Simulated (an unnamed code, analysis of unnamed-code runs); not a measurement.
# Calculated records

A hop of Cd in Cd2P3Cl (C2/c), charge −2. The cell holds 47 atoms: 15 Cd, 24 P and 8 Cl. Its edges and angles: a = 11.698 Å, b = 9.856 Å, c = 11.989 Å, α = 63.9°, β = 60.4°, γ = 67.0°. It derives from Cd2P3Cl (space group C2/c). Nearest the centre at fractional (0.499, 0.499, 0.251): Cd7 at 1.63 Å, Cl44 at 2.70 Å, P16 at 2.75 Å, Cl42 at 2.76 Å, P34 at 2.83 Å, P26 at 2.87 Å, P36 at 2.99 Å, P24 at 3.48 Å. The cell carries charge −2. The calculation used plane-wave PAW DFT, PBEsol; relaxation of all atoms of a defect supercell at fixed charge in a uniform background (and 2 further levels or steps) in the unnamed code, with cutoff 420 eV, 1×1×1 k-mesh, hop length ideal 3.6101 Å in one of its runs. The barrier forward is 0.05 eV (in doubt, see below). The barrier backward is 0.05 eV and the end less start is 0.00 eV. The hop length is 3.29 Å. The band iterations, as the log counts them are 6 and the saddle search from image 1 is 0.05 eV. It took 4 runs, 11 min in all on 4 threads of Arm Neoverse V1, shared host (the runs of this entry). The top of the band lies 0.05 eV above the start and 0.05 eV above the end, which are alike in energy and neighbours. The path has 2 maxima, and only the highest was climbed. The cell carries charge −2 in a uniform background. One k-point samples the zone, so gaps and level spacings can miss the band edges. What this leaves open: sampling at the zone centre alone can move energies of charged and open-shell states by tenths of an eV or more in cells of this size; spin–orbit coupling, which can matter with heavy atoms, is left out.

[Hosts, paths, dates, database ids (printed as entryN), source tags and the programs' standing remarks are cut or masked in the printed files.]
